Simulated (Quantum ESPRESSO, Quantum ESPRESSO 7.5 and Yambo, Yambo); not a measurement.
**A GW chain in Yambo: AlP (F-43m)**

Aim: the G0W0 gap of AlP (F-43m) on PBE, step by step.

Method: PBE and many-body steps on it, plane waves, in Quantum ESPRESSO 7.5 and Yambo 5.3.0.

## 1. The starting structure

It takes space group F-43m (No. 216, cubic). Conventional cell: a = 5.473 Å, b = 5.473 Å, c = 5.473 Å, α = 90.00°, β = 90.00°, γ = 90.00°. Nearest to Al lie 4 P at 2.37 Å. Nearest to P lie 4 Al at 2.37 Å. Farther neighbours are not listed.

The cell and positions are those that the Materials Project relaxed with its own functionals (PBE, PBE+U or r2SCAN), kept fixed.

## 2. Ground state

This step: Quantum ESPRESSO 7.5; DFT, PBE, plane waves, norm-conserving pseudopotentials.

The ground-state density comes first.

pw.in reads:

```
&control
  calculation = 'scf'
  prefix = 'x'
  outdir = 'o'
  pseudo_dir = 'pseudo'
/
&system
  ibrav = 0
  nat = 2
  ntyp = 2
  ecutwfc = 36.0
  nbnd = 9
  force_symmorphic = .true.
/
&electrons
  conv_thr = 1e-10
  electron_maxstep = 80
  mixing_beta = 0.5
/
ATOMIC_SPECIES
  Al 26.982 Al.upf
  P 30.974 P.upf
CELL_PARAMETERS angstrom
  -0.0000000000 2.7364837130 2.7364837130
  2.7364837130 -0.0000000000 2.7364837130
  2.7364837130 2.7364837130 -0.0000000000
ATOMIC_POSITIONS crystal
  Al 0.0000000000 0.0000000000 0.0000000000
  P 0.7500000000 0.7500000000 0.7500000000
K_POINTS automatic
  6 6 6 0 0 0
```

The run is started by

```console
$ OMP_NUM_THREADS=1 mpirun -n 8 pw.x -nk 8 -in pw.in > pw.out
```

What it wrote:

```text
Program PWSCF v.7.5 starts

     This program is part of the open-source Quantum ESPRESSO suite
     for quantum simulation of materials; please cite
         "P. Giannozzi et al., J. Phys.:Condens. Matter 21 395502 (2009);
         "P. Giannozzi et al., J. Phys.:Condens. Matter 29 465901 (2017);
         "P. Giannozzi et al., J. Chem. Phys. 152 154105 (2020);
     in publications or presentations arising from this work. More details at
     Message from routine setup:
     using ibrav=0 with symmetry is DISCOURAGED, use correct ibrav instead

     G-vector sticks info

     bravais-lattice index     =            0
     lattice parameter (alat)  =       7.3132  a.u.
     unit-cell volume          =     276.5701 (a.u.)^3
     number of atoms/cell      =            2
     number of atomic types    =            2
     number of electrons       =         8.00
     number of Kohn-Sham states=            9
     kinetic-energy cutoff     =      36.0000  Ry
     charge density cutoff     =     144.0000  Ry
     scf convergence threshold =      1.0E-10
     mixing beta               =       0.5000
     number of iterations used =            8  plain     mixing
     Exchange-correlation= PBE
                           (   1   4   3   4   0   0   0)

     celldm(1)=   7.313188  celldm(2)=   0.000000  celldm(3)=   0.000000
     celldm(4)=   0.000000  celldm(5)=   0.000000  celldm(6)=   0.000000

     crystal axes: (cart. coord. in units of alat)
               a(1) = (  -0.000000   0.707107   0.707107 )
               a(2) = (   0.707107  -0.000000   0.707107 )
               a(3) = (   0.707107   0.707107  -0.000000 )

     reciprocal axes: (cart. coord. in units 2 pi/alat)
               b(1) = ( -0.707107  0.707107  0.707107 )
               b(2) = (  0.707107 -0.707107  0.707107 )
               b(3) = (  0.707107  0.707107 -0.707107 )
     Pseudo is Norm-conserving + core correction, Zval =  3.0
     Generated using ONCVPSP code by D. R. Hamann
     Using radial grid of 1876 points,  6 beta functions with:
     Pseudo is Norm-conserving + core correction, Zval =  5.0
     Generated using ONCVPSP code by D. R. Hamann
     Using radial grid of 1298 points,  6 beta functions with:
     Al                3.00    26.98200     Al( 1.00)
     P                 5.00    30.97400     P ( 1.00)

     24 Sym. Ops. (no inversion) found

   Cartesian axes

     site n.     atom                  positions (alat units)
         1        Al     tau(   1) = (   0.0000000   0.0000000   0.0000000  )
         2        P      tau(   2) = (   1.0606602   1.0606602   1.0606602  )

     number of k points=    16
                       cart. coord. in units 2pi/alat
        k(    1) = (   0.0000000   0.0000000   0.0000000), wk =   0.0092593
        k(    2) = (   0.1178511   0.1178511  -0.1178511), wk =   0.0740741
        k(    3) = (   0.2357023   0.2357023  -0.2357023), wk =   0.0740741
        k(    4) = (  -0.3535534  -0.3535534   0.3535534), wk =   0.0370370
        k(    5) = (   0.2357023   0.0000000  -0.0000000), wk =   0.0555556
        k(    6) = (   0.3535534   0.1178511  -0.1178511), wk =   0.2222222
        k(    7) = (  -0.2357023  -0.4714045   0.4714045), wk =   0.2222222
        k(    8) = (  -0.1178511  -0.3535534   0.3535534), wk =   0.2222222
        k(    9) = (   0.0000000  -0.2357023   0.2357023), wk =   0.1111111
        k(   10) = (   0.4714045   0.0000000  -0.0000000), wk =   0.0555556
     [... 4 further rows ...]
        k(   15) = (  -0.1178511  -0.3535534   0.5892557), wk =   0.2222222
        k(   16) = (  -0.7071068   0.2357023   0.0000000), wk =   0.1111111

     Dense  grid:     7991 G-vectors     FFT dimensions: (  27,  27,  27)

     Initial potential from superposition of free atoms

     starting charge       7.9974, renormalised to       8.0000
     Starting wfcs are    8 randomized atomic wfcs +    1 random wfcs

     per-process dynamical memory:     9.6 Mb

     Self-consistent Calculation

     iteration #  1     ecut=    36.00 Ry     beta= 0.50

     total energy              =     -18.56280341 Ry
     estimated scf accuracy    <       0.09365172 Ry

     iteration #  2     ecut=    36.00 Ry     beta= 0.50

     total energy              =     -18.57622579 Ry
     estimated scf accuracy    <       0.00749029 Ry

     iteration #  3     ecut=    36.00 Ry     beta= 0.50

     total energy              =     -18.57656688 Ry
     estimated scf accuracy    <       0.00136641 Ry

     iteration #  4     ecut=    36.00 Ry     beta= 0.50

     total energy              =     -18.57665085 Ry
     estimated scf accuracy    <       0.00001086 Ry

     iteration #  5     ecut=    36.00 Ry     beta= 0.50

     total energy              =     -18.57665979 Ry
     estimated scf accuracy    <       0.00000116 Ry

     iteration #  6     ecut=    36.00 Ry     beta= 0.50

     total energy              =     -18.57666005 Ry
     estimated scf accuracy    <       0.00000002 Ry

     iteration #  7     ecut=    36.00 Ry     beta= 0.50

     total energy              =     -18.57666007 Ry
     estimated scf accuracy    <       0.00000001 Ry

     iteration #  8     ecut=    36.00 Ry     beta= 0.50

     total energy              =     -18.57666007 Ry
     estimated scf accuracy    <          1.2E-10 Ry

     iteration #  9     ecut=    36.00 Ry     beta= 0.50

     End of self-consistent calculation

          k = 0.0000 0.0000 0.0000 (   965 PWs)   bands (ev):

    -6.5001   4.9687   4.9687   4.9687   8.1917   9.5167   9.5167   9.5167
    13.7753

          k = 0.1179 0.1179-0.1179 (   989 PWs)   bands (ev):

    -6.1996   3.1005   4.7276   4.7276   8.5508   9.9475   9.9475  10.5828
    13.1444

          k = 0.2357 0.2357-0.2357 (  1008 PWs)   bands (ev):

    -5.4184   0.6504   4.3578   4.3578   7.9875  10.0048  10.0048  12.8550
    14.0666

          k =-0.3536-0.3536 0.3536 (  1008 PWs)   bands (ev):

     [... further k-points ...]

     highest occupied, lowest unoccupied level (ev):     4.9687    6.5562

!    total energy              =     -18.57666007 Ry
     estimated scf accuracy    <          1.1E-12 Ry

     The total energy is the sum of the following terms:
     one-electron contribution =       3.26078242 Ry
     hartree contribution      =       1.85650940 Ry
     xc contribution           =      -6.29535733 Ry
     ewald contribution        =     -17.39859456 Ry

     convergence has been achieved in   9 iterations

     XML data file, charge density, pseudopotentials, collected wavefunctions

=------------------------------------------------------------------------------=
   JOB DONE.
=------------------------------------------------------------------------------=
```

It took 1.3 s on 8 MPI ranks of AMD EPYC 7B13 (Zen 3), shared host; peak memory 0.05 GiB; 9.1 s of CPU time.

Numbers from this step:

| Item | Value |
| --- | --- |
| total energy | -252.7483 eV |
| gap | 1.588 eV |
| k of the valence top | 0, 0, 0 |
| k of the conduction bottom | 0, -0.5, -0.5 |
| least direct gap | 3.223 eV |

The gap is indirect, with the least direct gap 1.64 eV higher.

## 3. Bands along the symmetry lines

Levels along a band path, at the cheap level, show where the edges lie and whether the meshes to come will hold them.

pw.in reads:

```
&control
  calculation = 'bands'
  prefix = 'x'
  outdir = 'o'
  pseudo_dir = 'pseudo'
/
&system
  ibrav = 0
  nat = 2
  ntyp = 2
  ecutwfc = 36.0
  nbnd = 10
  force_symmorphic = .true.
/
&electrons
  conv_thr = 1e-9
  electron_maxstep = 80
  diago_full_acc = .true.
  diago_thr_init = 5e-6
/
ATOMIC_SPECIES
  Al 26.982 Al.upf
  P 30.974 P.upf
CELL_PARAMETERS angstrom
  -0.0000000000 2.7364837130 2.7364837130
  2.7364837130 -0.0000000000 2.7364837130
  2.7364837130 2.7364837130 -0.0000000000
ATOMIC_POSITIONS crystal
  Al 0.0000000000 0.0000000000 0.0000000000
  P 0.7500000000 0.7500000000 0.7500000000
K_POINTS crystal
  50
  0.00000000 0.00000000 0.00000000 1
  -0.06250000 -0.06250000 0.00000000 1
  -0.12500000 -0.12500000 0.00000000 1
  -0.18750000 -0.18750000 0.00000000 1
  -0.25000000 -0.25000000 0.00000000 1
  -0.31250000 -0.31250000 0.00000000 1
  -0.37500000 -0.37500000 0.00000000 1
  -0.43750000 -0.43750000 0.00000000 1
  -0.50000000 -0.50000000 0.00000000 1
  -0.48437500 -0.48437500 0.03125000 1
  -0.46875000 -0.46875000 0.06250000 1
  -0.45312500 -0.45312500 0.09375000 1
  -0.43750000 -0.43750000 0.12500000 1
  -0.42187500 -0.42187500 0.15625000 1
  -0.40625000 -0.40625000 0.18750000 1
  -0.39062500 -0.39062500 0.21875000 1
  -0.37500000 -0.37500000 0.25000000 1
  -0.37500000 0.00000000 0.37500000 1
  -0.32812500 0.00000000 0.32812500 1
  -0.28125000 0.00000000 0.28125000 1
  -0.23437500 0.00000000 0.23437500 1
  -0.18750000 0.00000000 0.18750000 1
  -0.14062500 0.00000000 0.14062500 1
  -0.09375000 0.00000000 0.09375000 1
  -0.04687500 0.00000000 0.04687500 1
  0.00000000 0.00000000 0.00000000 1
  0.00000000 0.00000000 0.06250000 1
  0.00000000 0.00000000 0.12500000 1
  0.00000000 0.00000000 0.18750000 1
  0.00000000 0.00000000 0.25000000 1
  0.00000000 0.00000000 0.31250000 1
  0.00000000 0.00000000 0.37500000 1
  0.00000000 0.00000000 0.43750000 1
  0.00000000 0.00000000 0.50000000 1
  -0.06250000 -0.03125000 0.46875000 1
  -0.12500000 -0.06250000 0.43750000 1
  -0.18750000 -0.09375000 0.40625000 1
  -0.25000000 -0.12500000 0.37500000 1
  -0.31250000 -0.15625000 0.34375000 1
  -0.37500000 -0.18750000 0.31250000 1
  -0.43750000 -0.21875000 0.28125000 1
  -0.50000000 -0.25000000 0.25000000 1
  -0.50000000 -0.28125000 0.21875000 1
  -0.50000000 -0.31250000 0.18750000 1
  -0.50000000 -0.34375000 0.15625000 1
  -0.50000000 -0.37500000 0.12500000 1
  -0.50000000 -0.40625000 0.09375000 1
  -0.50000000 -0.43750000 0.06250000 1
  -0.50000000 -0.46875000 0.03125000 1
  -0.50000000 -0.50000000 0.00000000 1
```

What it wrote:

```text
[banner, memory and clock lines left out]
Program PWSCF v.7.5 starts

     Atomic positions and unit cell read from directory:
     o/x.save/

     Message from routine setup:
     using ibrav=0 with symmetry is DISCOURAGED, use correct ibrav instead

     G-vector sticks info

     bravais-lattice index     =            0
     lattice parameter (alat)  =       7.3132  a.u.
     unit-cell volume          =     276.5701 (a.u.)^3
     number of atoms/cell      =            2
     number of atomic types    =            2
     number of electrons       =         8.00
     number of Kohn-Sham states=           10
     kinetic-energy cutoff     =      36.0000  Ry
     charge density cutoff     =     144.0000  Ry
     Exchange-correlation= PBE
                           (   1   4   3   4   0   0   0)

     celldm(1)=   7.313188  celldm(2)=   0.000000  celldm(3)=   0.000000
     celldm(4)=   0.000000  celldm(5)=   0.000000  celldm(6)=   0.000000

     crystal axes: (cart. coord. in units of alat)
               a(1) = (  -0.000000   0.707107   0.707107 )
               a(2) = (   0.707107  -0.000000   0.707107 )
               a(3) = (   0.707107   0.707107  -0.000000 )

     reciprocal axes: (cart. coord. in units 2 pi/alat)
               b(1) = ( -0.707107  0.707107  0.707107 )
               b(2) = (  0.707107 -0.707107  0.707107 )
               b(3) = (  0.707107  0.707107 -0.707107 )
     Pseudo is Norm-conserving + core correction, Zval =  3.0
     Generated using ONCVPSP code by D. R. Hamann
     Using radial grid of 1876 points,  6 beta functions with:
     Pseudo is Norm-conserving + core correction, Zval =  5.0
     Generated using ONCVPSP code by D. R. Hamann
     Using radial grid of 1298 points,  6 beta functions with:
     Al                3.00    26.98200     Al( 1.00)
     P                 5.00    30.97400     P ( 1.00)

     24 Sym. Ops. (no inversion) found

   Cartesian axes

     site n.     atom                  positions (alat units)
         1        Al     tau(   1) = (   0.0000000   0.0000000   0.0000000  )
         2        P      tau(   2) = (   1.0606602   1.0606602   1.0606602  )

     number of k points=    50
                       cart. coord. in units 2pi/alat
        k(    1) = (   0.0000000   0.0000000   0.0000000), wk =   0.0400000
        k(    2) = (   0.0000000   0.0000000  -0.0883883), wk =   0.0400000
        k(    3) = (   0.0000000   0.0000000  -0.1767767), wk =   0.0400000
[...]
[... 38 further rows ...]
        k(   49) = (   0.0441942  -0.0000000  -0.7071068), wk =   0.0400000
        k(   50) = (   0.0000000   0.0000000  -0.7071068), wk =   0.0400000

     Dense  grid:     7991 G-vectors     FFT dimensions: (  27,  27,  27)

     The potential is recalculated from file :
     o/x.save/charge-density

     Starting wfcs are    8 randomized atomic wfcs +    2 random wfcs

     Band Structure Calculation

     End of band structure calculation

          k = 0.0000 0.0000 0.0000 (   965 PWs)   bands (ev):

    -6.5001   4.9687   4.9687   4.9687   8.1917   9.5167   9.5167   9.5167
    13.7753  13.7753

          k = 0.0000 0.0000-0.0884 (   978 PWs)   bands (ev):

    -6.4425   4.6179   4.8342   4.8342   8.5624   9.3417   9.7295   9.7295
    13.2835  13.8485

          k = 0.0000 0.0000-0.1768 (   986 PWs)   bands (ev):

    -6.2719   3.8529   4.5001   4.5001   8.9065   9.2948  10.2969  10.2969
    12.3922  14.0680

          k = 0.0000 0.0000-0.2652 (   990 PWs)   bands (ev):

[...]
k =-0.0000-0.0000-0.4419 (  1018 PWs)   bands (ev):

[...]
k =-0.0000-0.0000-0.6187 (  1006 PWs)   bands (ev):

[...]
k = 0.5303-0.0000-0.5303 (  1011 PWs)   bands (ev):

[...]
k = 0.3977-0.0000-0.3977 (  1011 PWs)   bands (ev):

[...]
k = 0.2652-0.0000-0.2652 (  1005 PWs)   bands (ev):

[...]
k = 0.0000 0.0000 0.0000 (   965 PWs)   bands (ev):

[...]
k = 0.1326 0.0000-0.7071 (  1008 PWs)   bands (ev):

[...]
k = 0.0884-0.0000-0.7071 (  1006 PWs)   bands (ev):

[...]
k = 0.0442-0.0000-0.7071 (  1004 PWs)   bands (ev):

    -4.1828  -0.3048   2.8338   2.8432   6.6338   7.5197  15.6966  15.8966
    16.3716  16.9185

          k = 0.0000 0.0000-0.7071 (   998 PWs)   bands (ev):

    -4.1846  -0.3160   2.8780   2.8780   6.5562   7.4406  15.9611  15.9612
    16.9302  16.9831

     XML data file, pseudopotentials, collected wavefunctions
```

Wall time 1.5 s (8 MPI ranks); peak memory 0.05 GiB; 11 s of CPU time.

This step gave:

* gap: 1.587 eV
* k of the valence top: 0, 0, 0
* k of the conduction bottom: -0.5, -0.5, 0
* least direct gap: 3.223 eV

The gap is 1.587 eV, as in the run before at this level.

The electronic bands at the labelled points (eV, zero at the top of the highest filled band; v1 is the highest filled band, c1 the lowest empty one):

```tsv
point	v4	v3	v2	v1	c1	c2	c3	c4
Γ	-11.47	0.00	0.00	0.00	3.22	4.55	4.55	4.55
halfway	-10.59	-2.89	-1.28	-1.28	2.86	4.07	7.05	7.05
X	-9.15	-5.28	-2.09	-2.09	1.59	2.47	10.99	10.99
halfway	-9.14	-5.20	-2.66	-2.00	1.96	3.20	9.91	10.24
U	-9.18	-5.00	-3.39	-1.72	2.44	5.10	8.42	8.69
jump to K	-9.18	-5.00	-3.39	-1.72	2.44	5.10	8.42	8.69
halfway	-10.51	-3.42	-1.93	-0.42	4.26	5.24	5.48	6.16
Γ	-11.47	0.00	0.00	0.00	3.22	4.55	4.55	4.55
halfway	-10.82	-3.16	-0.44	-0.44	3.29	5.13	5.13	6.88
L	-9.81	-5.50	-0.76	-0.76	2.78	4.81	4.81	8.25
halfway	-9.50	-5.14	-2.58	-1.47	3.94	4.52	6.86	7.67
W	-9.10	-4.90	-3.15	-2.79	4.32	5.90	6.14	6.35
halfway	-9.13	-5.12	-2.63	-2.49	2.66	3.58	8.61	8.98
X	-9.15	-5.28	-2.09	-2.09	1.59	2.47	10.99	10.99
```

The electronic bands as a text plot (rows in eV, shown from -8.0 to 7.1 only):

```
    6.8 |    +++            ++              +         ++++ +
    6.2 |    +             +  +++++        +         +   ++
    5.6 |  ++                 +++  ++               +    + +
    4.9 | +  +            +     ++++++  ++++++++++++   ++   +
    4.3 |++++ ++         +      +++++++++           ++++++++
    3.7 | ++++  ++      +   ++++     +  ++++        +++     ++
    3.0 |+    ++  +    +   +          ++    ++++++++          ++
    2.4 |       ++ ++++  ++                                  ++ +
    1.8 |         +++++++                                      ++
    1.1 |
    0.5 |
   -0.1 |**                     ************
   -0.7 |  ***                **   ***      *********
   -1.4 |  ** ****         ***   ****    **         ***
   -2.0 |    *    *********     *          *         * **      **
   -2.6 |     **       **     ** **                   *  ******
   -3.3 |                *****  *           *          ******
   -3.9 |       **            **             **
   -4.5 |         *         **                 *
   -5.2 |          *********                    * ***************
   -5.8 |                                        *
   -6.4 |
   -7.1 |
   -7.7 |
         Γ           X  U|K            Γ         L        W     X
```

[end of part 1 of 2]

[Paths, hosts, dates, memory and timing lines, banners, echoed tables and standing remarks are left out of the program output.]

[Logs are printed without paths, hosts, clocks, repeated set-up lines and the standing remarks that a program may print on its own settings, such as how far it seeks lower states.]

[Runs of the session that timed out or met a known fault of the program may be left out.]

[Hosts, paths, dates, database ids (printed as entryN), source tags and the programs' standing remarks are cut or masked in the printed files.]
